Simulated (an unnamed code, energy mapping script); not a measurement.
**Spin model of EuO in the rock-salt structure from collinear orders**

Wanted: the magnetic order of EuO in the rock-salt structure, its couplings and an estimate of its ordering temperature, by PBE.

Program: the unnamed code. Level of theory: PBE; plane waves, collinear spin, no spin–orbit coupling. Results are calculated unless marked as measured.

**Measured values to reproduce.**

“Epitaxy, stoichiometry, and magnetic properties of Gd-doped EuO films on YSZ (001)” (2009, arxiv:0903.1632) quotes from earlier work for EuO, rock salt (literature value, 300 K): lattice constant a (cubic lattice constant) 5.144 Å [Literature value at room temperature, quoted for substrate matching].

For EuO (bulk crystal), “Measurements of thermodynamic and transport properties of EuC2: a low-temperature analogue of EuO” (2011, arxiv:1103.0980) quotes earlier work: ordering temperature (Curie temperature, quoted) 69 K [literature value quoted in passing, without reference or sample details].

Most raw output is cut from this account.

In doubt: warnings of the run leave room for a lower electronic state (steps 3, 5, 7, 9, 11), so energies may not be the lowest and differences between runs may mislead.

## 1. The structure

It takes space group Fm-3m (No. 225, cubic). The conventional cell has a = 5.180 Å, b = 5.180 Å, c = 5.180 Å, α = 90.00°, β = 90.00°, γ = 90.00°. Nearest to Eu lie 6 O at 2.59 Å. O has 6 Eu at 2.59 Å nearest. rocksalt prototype, lattice guessed from radii. Farther neighbours and most contacts between anions are not listed.

Coordinates:

```cif
data_structure
_symmetry_space_group_name_H-M 'Fm-3m'
_symmetry_Int_Tables_number 225
_cell_length_a 5.1798
_cell_length_b 5.1798
_cell_length_c 5.1798
_cell_angle_alpha 90.000
_cell_angle_beta 90.000
_cell_angle_gamma 90.000
_cell_volume 138.98
loop_
_atom_site_label
_atom_site_type_symbol
_atom_site_symmetry_multiplicity
_atom_site_Wyckoff_symbol
_atom_site_fract_x
_atom_site_fract_y
_atom_site_fract_z
_atom_site_occupancy
Eu1 Eu 4 a 0.00000 0.00000 0.00000 1
O1 O 4 b 0.50000 0.00000 0.00000 1
```

This cell was built for the study (rocksalt prototype, lattice guessed from radii), not taken from an experiment; the compound need not form in this structure.

The cell was relaxed beforehand in the unnamed code under PBE with U = 6 eV on Eu f, ortho-atomic projectors, from parallel moments.

No correction acts on the open shell here, which makes this the cheap baseline.

## 2. Order 1: parallel, cell A of 4 atoms

The parallel order is the zero of energy for this cell and mesh.

input.yaml reads:

```yaml
crystal:
  lattice:
    - [0.0, -2.58989784, -2.58989784]
    - [0.0, 2.58989784, -2.58989784]
    - [5.17979568, 0.0, 0.0]
  atoms:
    - { symbol: Eu, position: [0.5, 0.5, 0.5], spin: 7.0 }
    - { symbol: Eu, position: [0.0, 0.0, 0.0], spin: 7.0 }
    - { symbol: O, position: [0.5, 0.5, 0.0] }
    - { symbol: O, position: [0.0, 0.0, 0.5] }
magnetization:
  spin_polarized: true
kpoints:
  mp_grid: { grid: [7, 7, 5] }
hamiltonian:
  xc: pbe
scf:
  occupations: { method: fermi_dirac, width: 0.05 }
output:
  eigenvalues: true
```

Launch:

```console
dft run input.yaml --threads 4 --pin off --max-ram 8192MiB --backend cpu --events-out ev --progress --plain --runs-dir out
```

Run time: 16 s. Hardware: 4 threads of Arm Neoverse N1, shared host; peak memory 0.46 GiB.

Spin moment in the sphere by atom:

```tsv
atom	spin moment in the sphere (μB)
Eu1	6.63
Eu2	6.63
O3	-0.08
O4	-0.08
```

The run ends ferromagnetic.

## 3. Order 2: compensated +−, cell A of 4 atoms

This order reverses 8 of the 12 neighbours at 3.66 Å, 0 of the 6 neighbours at 5.18 Å and 16 of the 24 neighbours at 6.34 Å, counted for an average magnetic atom.

input.yaml: that of step 2 with these lines changed.

```diff
@@ -7,3 +7,3 @@
     - { symbol: Eu, position: [0.5, 0.5, 0.5], spin: 7.0 }
-    - { symbol: Eu, position: [0.0, 0.0, 0.0], spin: 7.0 }
+    - { symbol: Eu, position: [0.0, 0.0, 0.0], spin: -7.0 }
     - { symbol: O, position: [0.5, 0.5, 0.0] }
```

It took 17 s on 4 threads; peak memory 0.48 GiB; 44 s of CPU time.

Spin moment in the sphere by atom:

```tsv
atom	spin moment in the sphere (μB)
Eu1	6.58
Eu2	-6.58
O3	0.03
O4	-0.03
```

The run ends antiferromagnetic, 44.00 meV a magnetic atom above the parallel order of its cell (energies taken at zero occupation width, not the printed F).

## 4. Parallel start in cell B (4 atoms)

The parallel order again, as the reference for this cell.

This run holds the same structure in another cell (c 5.180 → 6.344 Å, α 90.0 → 73.2°, β 90.0 → 73.2°, γ 90.0 → 60.0°).

input.yaml, the sections that differ from step 3:

```yaml
crystal:
  lattice:
    - [0.0, -2.58989784, -2.58989784]
    - [-2.58989784, 0.0, -2.58989784]
    - [2.58989784, 2.58989784, -5.17979568]
  atoms:
    - { symbol: Eu, position: [0.5, 0.5, 0.5], spin: 7.0 }
    - { symbol: Eu, position: [0.0, 0.0, 0.0], spin: 7.0 }
    - { symbol: O, position: [0.75, 0.75, 0.75] }
    - { symbol: O, position: [0.25, 0.25, 0.25] }
kpoints:
  mp_grid: { grid: [8, 8, 8] }
# magnetization, hamiltonian, scf, output: as in step 3
```

Run time: 23 s. Hardware: 4 threads; peak memory 0.56 GiB.

The run ends ferromagnetic. For each magnetic atom its energy differs from the parallel run of the first cell by -0.22 meV, an error that one common reference would have brought in.

## 5. Compensated +− start in cell B (4 atoms)

This order reverses 6 of the 12 neighbours at 3.66 Å, 6 of the 6 neighbours at 5.18 Å and 12 of the 24 neighbours at 6.34 Å, counted for an average magnetic atom.

input.yaml: that of step 4 with these lines changed.

```diff
@@ -7,3 +7,3 @@
     - { symbol: Eu, position: [0.5, 0.5, 0.5], spin: 7.0 }
-    - { symbol: Eu, position: [0.0, 0.0, 0.0], spin: 7.0 }
+    - { symbol: Eu, position: [0.0, 0.0, 0.0], spin: -7.0 }
     - { symbol: O, position: [0.75, 0.75, 0.75] }
```

The job ended after 30 s (4 threads; peak memory 0.58 GiB).

The run ends antiferromagnetic, 49.30 meV a magnetic atom above the parallel order of its cell (energies taken at zero occupation width, not the printed F).

## 6. Order 5: parallel, cell C of 6 atoms

A new cell needs its own zero of energy.

input.yaml reads:

```yaml
crystal:
  lattice:
    - [0.0, 2.58989784, 2.58989784]
    - [0.0, 2.58989784, -2.58989784]
    - [-7.76969352, -2.58989784, 0.0]
  atoms:
    - { symbol: Eu, position: [0.0, 0.0, 0.0], spin: 7.0 }
    - { symbol: Eu, position: [0.333333333, 0.333333333, 0.666666667], spin: 7.0 }
    - { symbol: Eu, position: [0.666666667, 0.666666667, 0.333333333], spin: 7.0 }
    - { symbol: O, position: [0.833333333, 0.833333333, 0.666666667] }
    - { symbol: O, position: [0.166666667, 0.166666667, 0.333333333] }
    - { symbol: O, position: [0.5, 0.5, 0.0] }
magnetization:
  spin_polarized: true
kpoints:
  mp_grid: { grid: [7, 7, 7] }
hamiltonian:
  xc: pbe
scf:
  occupations: { method: fermi_dirac, width: 0.05 }
output:
  eigenvalues: true
```

Run time: 36 s. Hardware: 4 threads; peak memory 0.67 GiB; 1.9 min of CPU time.

The run ends ferromagnetic. For each magnetic atom its energy differs from the parallel run of the first cell by 0.02 meV, an error that one common reference would have brought in.

## 7. Order 6: uncompensated ++−, cell C of 6 atoms

This order reverses 5.33 of the 12 neighbours at 3.66 Å, 1.33 of the 6 neighbours at 5.18 Å and 16 of the 24 neighbours at 6.34 Å, counted for an average magnetic atom.

input.yaml: that of step 6 with these lines changed.

```diff
@@ -8,3 +8,3 @@
     - { symbol: Eu, position: [0.333333333, 0.333333333, 0.666666667], spin: 7.0 }
-    - { symbol: Eu, position: [0.666666667, 0.666666667, 0.333333333], spin: 7.0 }
+    - { symbol: Eu, position: [0.666666667, 0.666666667, 0.333333333], spin: -7.0 }
     - { symbol: O, position: [0.833333333, 0.833333333, 0.666666667] }
```

Elapsed: 40 s, on 4 threads; peak memory 0.68 GiB; 2.1 min of CPU time.

The run ends ferrimagnetic, 31.30 meV a magnetic atom above the parallel order of its cell (energies taken at zero occupation width, not the printed F).

## 8. Order 7: parallel, cell D of 6 atoms

This run holds the same structure in another cell (c 8.190 → 8.972 Å, α 102.9 → 90.0°, β 102.9 → 90.0°, γ 90.0 → 120.0°).

input.yaml reads:

```yaml
crystal:
  lattice:
    - [0.0, 2.58989784, 2.58989784]
    - [-2.58989784, 0.0, -2.58989784]
    - [-5.17979568, -5.17979568, 5.17979568]
  atoms:
    - { symbol: Eu, position: [0.0, 0.0, 0.0], spin: 7.0 }
    - { symbol: Eu, position: [0.333333333, 0.666666667, 0.666666667], spin: 7.0 }
    - { symbol: Eu, position: [0.666666667, 0.333333333, 0.333333333], spin: 7.0 }
    - { symbol: O, position: [0.666666667, 0.333333333, 0.833333333] }
    - { symbol: O, position: [0.0, 0.0, 0.5] }
    - { symbol: O, position: [0.333333333, 0.666666667, 0.166666667] }
magnetization:
  spin_polarized: true
kpoints:
  mp_grid: { grid: [8, 8, 3] }
hamiltonian:
  xc: pbe
scf:
  occupations: { method: fermi_dirac, width: 0.05 }
output:
  eigenvalues: true
```

Run time: 20 s. Hardware: 4 threads; peak memory 0.59 GiB; 65 s of CPU time.

The run ends ferromagnetic. For each magnetic atom its energy differs from the parallel run of the first cell by -0.35 meV, an error that one common reference would have brought in.

## 9. Run 8 (uncompensated ++−; cell D, 6 atoms)

This order reverses 4 of the 12 neighbours at 3.66 Å, 4 of the 6 neighbours at 5.18 Å and 12 of the 24 neighbours at 6.34 Å, counted for an average magnetic atom.

input.yaml: that of step 8 with these lines changed.

```diff
@@ -8,3 +8,3 @@
     - { symbol: Eu, position: [0.333333333, 0.666666667, 0.666666667], spin: 7.0 }
-    - { symbol: Eu, position: [0.666666667, 0.333333333, 0.333333333], spin: 7.0 }
+    - { symbol: Eu, position: [0.666666667, 0.333333333, 0.333333333], spin: -7.0 }
     - { symbol: O, position: [0.666666667, 0.333333333, 0.833333333] }
```

The job ended after 20 s (4 threads; peak memory 0.62 GiB; 66 s of CPU time).

The run ends ferrimagnetic, 31.65 meV a magnetic atom above the parallel order of its cell (energies taken at zero occupation width, not the printed F).

## 10. Run 9 (parallel; cell E, 6 atoms)

This run holds the same structure in another cell (b 3.663 → 5.180 Å, c 8.972 → 6.344 Å, α 90.0 → 114.1°, β 90.0 → 106.8°, γ 120.0 → 90.0°).

input.yaml reads:

```yaml
crystal:
  lattice:
    - [0.0, -2.58989784, -2.58989784]
    - [-5.17979568, 0.0, 0.0]
    - [2.58989784, 5.17979568, -2.58989784]
  atoms:
    - { symbol: Eu, position: [0.666666667, 0.666666667, 0.333333333], spin: 7.0 }
    - { symbol: Eu, position: [0.333333333, 0.333333333, 0.666666667], spin: 7.0 }
    - { symbol: Eu, position: [0.0, 0.0, 0.0], spin: 7.0 }
    - { symbol: O, position: [0.666666667, 0.166666667, 0.333333333] }
    - { symbol: O, position: [0.333333333, 0.833333333, 0.666666667] }
    - { symbol: O, position: [0.0, 0.5, 0.0] }
magnetization:
  spin_polarized: true
kpoints:
  mp_grid: { grid: [7, 7, 7] }
hamiltonian:
  xc: pbe
scf:
  occupations: { method: fermi_dirac, width: 0.05 }
output:
  eigenvalues: true
```

Run time: 45 s. Hardware: 4 threads; peak memory 0.8 GiB; 2.5 min of CPU time.

The run ends ferromagnetic. For each magnetic atom its energy differs from the parallel run of the first cell by 0.05 meV, an error that one common reference would have brought in.

## 11. Uncompensated ++− start in cell E (6 atoms)

This order reverses 6.67 of the 12 neighbours at 3.66 Å, 2.67 of the 6 neighbours at 5.18 Å and 8 of the 24 neighbours at 6.34 Å, counted for an average magnetic atom.

input.yaml: that of step 10 with these lines changed.

```diff
@@ -8,3 +8,3 @@
     - { symbol: Eu, position: [0.333333333, 0.333333333, 0.666666667], spin: 7.0 }
-    - { symbol: Eu, position: [0.0, 0.0, 0.0], spin: 7.0 }
+    - { symbol: Eu, position: [0.0, 0.0, 0.0], spin: -7.0 }
     - { symbol: O, position: [0.666666667, 0.166666667, 0.333333333] }
```

Elapsed: 70 s, on 4 threads; peak memory 0.81 GiB.

The run ends ferrimagnetic, 46.47 meV a magnetic atom above the parallel order of its cell (energies taken at zero occupation width, not the printed F).

## 12. Mapping onto a Heisenberg model

Each energy difference is a sum of couplings weighted by the pairs that the order reverses. A few near shells are fitted to the differences by least squares. Energies are those extrapolated to zero occupation width, not the free energies F.

The orders that converged (zero: parallel moments in the same cell):

```tsv
order	atoms	energy (meV a magnetic atom)	moments (μB)	moments kept as typed	opposed neighbours at 3.66, 5.18, 6.34 Å
parallel in cell A	4	0.00	6.63	yes	0, 0, 0
compensated +− in cell A	4	44.00	6.58	yes	8, 0, 16
parallel in cell B	4	0.00	6.63	yes	0, 0, 0
compensated +− in cell B	4	49.30	6.58	yes	6, 6, 12
parallel in cell C	6	0.00	6.63	yes	0, 0, 0
uncompensated ++− in cell C	6	31.30	6.57 to 6.60	yes	5.33, 1.33, 16
parallel in cell D	6	0.00	6.64	yes	0, 0, 0
uncompensated ++− in cell D	6	31.65	6.58 to 6.60	yes	4, 4, 12
parallel in cell E	6	0.00	6.63	yes	0, 0, 0
uncompensated ++− in cell E	6	46.47	6.56 to 6.59	yes	6.67, 2.67, 8
```

The Heisenberg fit (each pair counts twice, positive J is ferromagnetic):

```tsv
pair	distance (Å)	neighbours	J (meV)
Eu–Eu	3.66	12	3.13
Eu–Eu	5.18	6	1.36
Eu–Eu	6.34	24	-0.192
Eu–Eu	7.33	12	0.0384
```

Adding the shell at 8.19 Å gives 3.1, 1.4, -0.19, 0.039 and 0.0011 meV and a mean-field temperature of 322 K, an exact solve that tests nothing.

In mean field these couplings order at 322 K, at q = 0 (the pattern repeats with the chemical cell).

## 13. Monte Carlo

Mean field ignores fluctuations and overstates the ordering temperature, so the model is also sampled. The heat capacity peaks where order sets in.

Classical unit spins with these couplings on 8×8×8 copies of a cell that holds the lowest order (512 spins), heat-bath sweeps, cooled from random directions, 831 sweeps to settle and 2493 measured at each temperature, averaged over 4 runs.

```tsv
T (K)	order along the lowest pattern	net moment	heat capacity (k_B a spin)
38.6	0.95	0.95	1.09
66.1	0.91	0.91	1.08
107	0.85	0.85	1.14
135	0.80	0.80	1.27
162	0.74	0.74	1.39
203	0.63	0.63	1.77
231	0.53	0.53	1.99
244	0.45	0.45	2.11
258	0.35	0.35	2.16
286	0.19	0.19	0.88
327	0.11	0.11	0.38
354	0.09	0.09	0.26
```

The smoothed heat capacity peaks at 244 K.

## 14. Against another level

The first set of orders, under PBE+U (6 eV), took 27 min of CPU time summed over its finished orders (seed run apart), these 16 min.

```tsv
quantity	this set	first set
J at 3.66 Å, meV	3.13	1.19
J at 5.18 Å, meV	1.36	0.336
J at 6.34 Å, meV	-0.192	0.00521
J at 7.33 Å, meV	0.0384	0.0116
ordering temperature, mean field, K	322	128
heat-capacity peak, Monte Carlo, K	244	100
```

The coupling that led in the first set goes from 1.19 to 3.13 meV.

## 15. Outcome

```json
{"lowest order tried": "parallel", "largest fitted value, Eu–Eu at 3.66 Å": "3.13 meV", "ordering temperature, mean field": "322 K", "heat-capacity peak, Monte Carlo": "244 K"}
```

**Reading.** Of the orders tried, EuO in the rock-salt structure prefers parallel moments under PBE, and the heat capacity of the fitted model peaks near 244 K (Monte Carlo, classical spins). The coupling at 3.66 Å is 2.6 times that of the first set, at 0.61 times the CPU time. The largest fitted coupling is the Eu–Eu pair at 3.66 Å, ferromagnetic at 3.1 meV, across a ligand at about 90°. The orders also reverse pairs at 8.19 Å, which are not fitted, so the fitted values hold their part too. With 5 differences for 4 couplings the fit misses by 0.014 meV at most, a small part of the spread. In the fitted orders moments change by up to 1.1 % against the parallel run of the same cell, so their size stays put. Every order is gapless on its mesh at this level. In a metal exchange reaches farther, and a short model of fixed moments is less apt; where the compound is in fact an insulator, these couplings come from a wrongly metallic state. Monte Carlo puts the peak at 0.76 of the mean-field temperature, since mean field leaves out fluctuations. In tests on simple cubic and body-centred models such peaks lay 5 to 6 % under the bulk value. The parallel order holds 7 μB a magnetic atom, spin 3.5; the common factor (S+1)/S would raise the classical 244 K to 314 K, a correction that often overshoots. The classical value and the one scaled by (S+1)/S differ by a factor of 1.3, so closeness of either to the measured temperature is partly a matter of convention. The cell was built from a prototype and relaxed; a distortion that needs a larger cell, or another structure that the compound may prefer, is not captured.

Calculation against experiment:

| quantity | measured | PBE (U 6 eV) | PBE, Monte Carlo | PBE, Monte Carlo × (S+1)/S |
| --- | --- | --- | --- | --- |
| lattice constant a (Å) | 5.144 | 5.180 (+0.7 %) | - | - |
| ordering temperature (spin model) (K) | 69 | - | 244 (+253.9 %) | 314 (+355.0 %) |

Measured values from arxiv:0903.1632 (2009) and arxiv:1103.0980 (2011).

Verdict: The lattice constant a is off by +0.7 %. The ordering temperature is off by +253.9 % at PBE, Monte Carlo. For lattice constants the calculation has a static lattice, without zero-point motion or thermal expansion (measured at up to 300 K).

[Logs and program files are shortened in this print: banners, set-up blocks, solver, clock and traceback lines can be left out without a mark of their own.]

[Logs are printed without paths, hosts, clocks, repeated set-up lines and the standing remarks that a program may print on its own settings, such as how far it seeks lower states.]

[Hosts, paths, dates, database ids (printed as entryN), source tags and the programs' standing remarks are cut or masked in the printed files.]

[Where a cell is said to come from a database of computed structures, the database is the Materials Project.]
